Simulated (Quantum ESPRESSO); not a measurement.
## SrMn2P2: magnetism against uniaxial strain

Aim: follow moments and order energies of SrMn2P2 with uniaxial strain.

Method: LDA; plane waves with GBRV 1.5 LDA potentials, no spin-orbit coupling, in Quantum ESPRESSO 7.5.

Most raw output is cut from this account.

## (1) Set-up

The structure is trigonal, space group P-3m1 (No. 164). Conventional cell: a = 3.852 Å, b = 3.852 Å, c = 7.126 Å, α = 90.00°, β = 90.00°, γ = 120.00°. Nearest to Sr lie 6 P at 3.06 Å. Mn has 4 P at 2.27 to 2.32 Å nearest. Nearest to P lie 4 Mn at 2.27 to 2.32 Å and 3 Sr at 3.06 Å. Farther neighbours are not listed.

The cell comes from Materials Project 2023-11-01, a database of computed structures, and need not be the stable phase.

## (2) Factor along z 0.94, ferro ++

Lengths along Cartesian z scale by the factor. Atoms keep their fractional places. Seeded atoms are those given a starting moment.

The input, pw.in:

```
&CONTROL
  calculation = 'scf'
  prefix = 'pwscf'
  outdir = './tmp'
  pseudo_dir = './pseudo'
  disk_io = 'nowf'
  tprnfor = .true.
  tstress = .true.
/
&SYSTEM
  ibrav = 0
  nat = 5
  ntyp = 3
  ecutwfc = 40
  ecutrho = 280
  nbnd = 38
  occupations = 'smearing'
  smearing = 'fd'
  degauss = 0.00999582
  nspin = 2
  starting_magnetization(1) = 0
  starting_magnetization(2) = 0.2333
  starting_magnetization(3) = 0
/
&ELECTRONS
  conv_thr = 1d-08
  electron_maxstep = 150
  mixing_beta = 0.3
/
ATOMIC_SPECIES
Sr     87.6200 sr_lda_v1.uspp.F.UPF
Mn     54.9380 mn_lda_v1.5.uspp.F.UPF
P      30.9738 p_lda_v1.5.uspp.F.UPF
CELL_PARAMETERS angstrom
   3.8517263772    0.0000000000    0.0000000000
  -1.9258631886    3.3356928911    0.0000000000
   0.0000000000    0.0000000000    6.6982021800
ATOMIC_POSITIONS crystal
Sr      0.0000000000    0.0000000000    0.0000000000
Mn      0.6666666700    0.3333333300    0.3877740000
Mn      0.3333333300    0.6666666700    0.6122260000
P       0.6666666700    0.3333333300    0.7059410000
P       0.3333333300    0.6666666700    0.2940590000
K_POINTS automatic
8 8 4 0 0 0
```

Run with:

```bash
$ OMP_NUM_THREADS=1 mpirun -n 2 pw.x -nk 2 -in pw.in > pw.out
```

It took 1.9 min on 2 MPI ranks of Arm Neoverse V1, shared host; peak memory 0.4 GiB; 3.8 min of CPU time.

Spin moment in the atom's sphere by atom:

| atom | spin moment in the atom's sphere (μB) |
| --- | --- |
| Sr1 | -0.01 |
| Mn2 | 1.28 |
| Mn3 | 1.28 |
| P4 | -0.05 |
| P5 | -0.05 |

This step gave:

```yaml
smearing_term_ts: 0.2639 eV
pressure: -2.450 GPa
magnetization: 2.731 μB
absolute_magnetization: 3.105 μB
final_state: ferromagnetic
```

## (3) Factor along z 0.94, antiferro +-

pw.in: that of step 2 with these lines changed.

```diff
@@ -12,6 +12,6 @@
   nat = 5
-  ntyp = 3
+  ntyp = 4
   ecutwfc = 40
   ecutrho = 280
-  nbnd = 38
+  nbnd = 34
   occupations = 'smearing'
@@ -22,3 +22,4 @@
   starting_magnetization(2) = 0.2333
-  starting_magnetization(3) = 0
+  starting_magnetization(3) = -0.2333
+  starting_magnetization(4) = 0
 /
@@ -31,3 +32,4 @@
 Sr     87.6200 sr_lda_v1.uspp.F.UPF
-Mn     54.9380 mn_lda_v1.5.uspp.F.UPF
+Mn1    54.9380 mn_lda_v1.5.uspp.F.UPF
+Mn2    54.9380 mn_lda_v1.5.uspp.F.UPF
 P      30.9738 p_lda_v1.5.uspp.F.UPF
@@ -39,4 +41,4 @@
 Sr      0.0000000000    0.0000000000    0.0000000000
-Mn      0.6666666700    0.3333333300    0.3877740000
-Mn      0.3333333300    0.6666666700    0.6122260000
+Mn1     0.6666666700    0.3333333300    0.3877740000
+Mn2     0.3333333300    0.6666666700    0.6122260000
 P       0.6666666700    0.3333333300    0.7059410000
```

Run time: 1.9 min. Hardware: 2 MPI ranks; peak memory 0.39 GiB; 3.8 min of CPU time.

Spin moment in the atom's sphere by atom:

| atom | spin moment in the atom's sphere (μB) |
| --- | --- |
| Sr1 | 0.00 |
| Mn2 | 1.62 |
| Mn3 | -1.63 |
| P4 | 0.02 |
| P5 | -0.02 |

Numbers from this step:

```
smearing term TS       : 0.2467 eV
pressure               : -0.5043 GPa
magnetization          : 0 μB
absolute magnetization : 3.921 μB
final state            : antiferromagnetic
```

## (4) Factor along z 0.94, no spin polarisation

The input, pw.in:

```
&CONTROL
  calculation = 'scf'
  prefix = 'pwscf'
  outdir = './tmp'
  pseudo_dir = './pseudo'
  disk_io = 'nowf'
  tprnfor = .true.
  tstress = .true.
/
&SYSTEM
  ibrav = 0
  nat = 5
  ntyp = 3
  ecutwfc = 40
  ecutrho = 280
  nbnd = 34
  occupations = 'smearing'
  smearing = 'fd'
  degauss = 0.00999582
/
&ELECTRONS
  conv_thr = 1d-08
  electron_maxstep = 150
  mixing_beta = 0.3
/
ATOMIC_SPECIES
Sr     87.6200 sr_lda_v1.uspp.F.UPF
Mn     54.9380 mn_lda_v1.5.uspp.F.UPF
P      30.9738 p_lda_v1.5.uspp.F.UPF
CELL_PARAMETERS angstrom
   3.8517263772    0.0000000000    0.0000000000
  -1.9258631886    3.3356928911    0.0000000000
   0.0000000000    0.0000000000    6.6982021800
ATOMIC_POSITIONS crystal
Sr      0.0000000000    0.0000000000    0.0000000000
Mn      0.6666666700    0.3333333300    0.3877740000
Mn      0.3333333300    0.6666666700    0.6122260000
P       0.6666666700    0.3333333300    0.7059410000
P       0.3333333300    0.6666666700    0.2940590000
K_POINTS automatic
8 8 4 0 0 0
```

Elapsed: 44 s, on 2 MPI ranks; peak memory 0.32 GiB.

Numbers from this step:

* smearing term TS: 0.3566 eV
* pressure: -4.759 GPa
* final state: non-magnetic (no spin polarisation)

## (5) Factor along z 1.06, ferro ++

pw.in: that of step 4 with these lines changed.

```diff
@@ -15,3 +15,3 @@
   ecutrho = 280
-  nbnd = 34
+  nbnd = 38
   occupations = 'smearing'
@@ -19,2 +19,6 @@
   degauss = 0.00999582
+  nspin = 2
+  starting_magnetization(1) = 0
+  starting_magnetization(2) = 0.2333
+  starting_magnetization(3) = 0
 /
@@ -32,3 +36,3 @@
   -1.9258631886    3.3356928911    0.0000000000
-   0.0000000000    0.0000000000    6.6982021800
+   0.0000000000    0.0000000000    7.5532918200
 ATOMIC_POSITIONS crystal
```

Run time: 1.8 min. Hardware: 2 MPI ranks; peak memory 0.44 GiB; 3.6 min of CPU time.

This step gave:

```
smearing term TS       : 0.2597 eV
pressure               : -12.30 GPa
magnetization          : 4.134 μB
absolute magnetization : 4.58 μB
final state            : ferromagnetic
largest moment         : 1.971 μB
```

## (6) All points

The runs not shown differ from these in the moved quantity alone.

States, by row:

| c axis | ferro ++ | antiferro +- | no spin polarisation |
| --- | --- | --- | --- |
| 0.94 | ferromagnetic | antiferromagnetic | non-magnetic |
| 0.97 | ferromagnetic | antiferromagnetic | non-magnetic |
| 1 | ferromagnetic | antiferromagnetic | non-magnetic |
| 1.03 | ferromagnetic | antiferromagnetic | non-magnetic |
| 1.06 | ferromagnetic | antiferromagnetic | non-magnetic |

The largest site moment by c axis:

| c axis (factor) | ferro ++ (μB) | antiferro +- (μB) |
| --- | --- | --- |
| 0.9400 | 1.28 | 1.63 |
| 0.9700 | 1.51 | 1.89 |
| 1.0000 | 1.69 | 2.12 |
| 1.0300 | 1.85 | 2.33 |
| 1.0600 | 1.97 | 2.50 |

The energy less that of the parallel start by c axis; values in meV a seeded atom:

| c axis (factor) | antiferro +- | no spin polarisation |
| --- | --- | --- |
| 0.9400 | -16.3 | 38.6 |
| 0.9700 | -14.4 | 68.9 |
| 1.0000 | -14.9 | 101 |
| 1.0300 | -20.1 | 134 |
| 1.0600 | -29.6 | 165 |

The energy over the lowest by c axis; values in meV an atom:

| c axis (factor) | ferro ++ | antiferro +- | no spin polarisation |
| --- | --- | --- | --- |
| 0.9400 | 11.3 | 4.79 | 26.8 |
| 0.9700 | 5.74 | 0 | 33.3 |
| 1.0000 | 25.4 | 19.4 | 66.0 |
| 1.0300 | 65.1 | 57.0 | 119 |
| 1.0600 | 120 | 108 | 186 |

## (7) Results

```
moment, parallel start       : 1.28 to 1.97 μB
states met from these starts : antiferromagnetic and ferromagnetic
```

What this shows: The moment of the parallel start goes from 1.28 μB at 0.94 to 1.97 μB at 1.06. The net moment of the cell goes from 2.73 to 4.13 μB. The radius of the spheres follows the nearest distance, so part of the change of the site moments is the spheres'. The largest moment of the start antiferro +- lies between 1.63 and 2.50 μB. The start antiferro +- lies under the parallel one at every finished point, by 14.4 to 29.6 meV a seeded atom. Energies are free energies at an electronic temperature of 1580 K, which lowers moments and differences where the moments are itinerant.

[Logs and program files are shortened in this print: banners, set-up blocks, solver, clock and traceback lines can be left out without a mark of their own.]

[Logs are printed without paths, hosts, clocks, repeated set-up lines and the standing remarks that a program may print on its own settings, such as how far it seeks lower states.]

[Hosts, paths, dates, database ids (printed as entryN), source tags and the programs' standing remarks are cut or masked in the printed files.]

[Where a cell is said to come from a database of computed structures, the database is the Materials Project.]
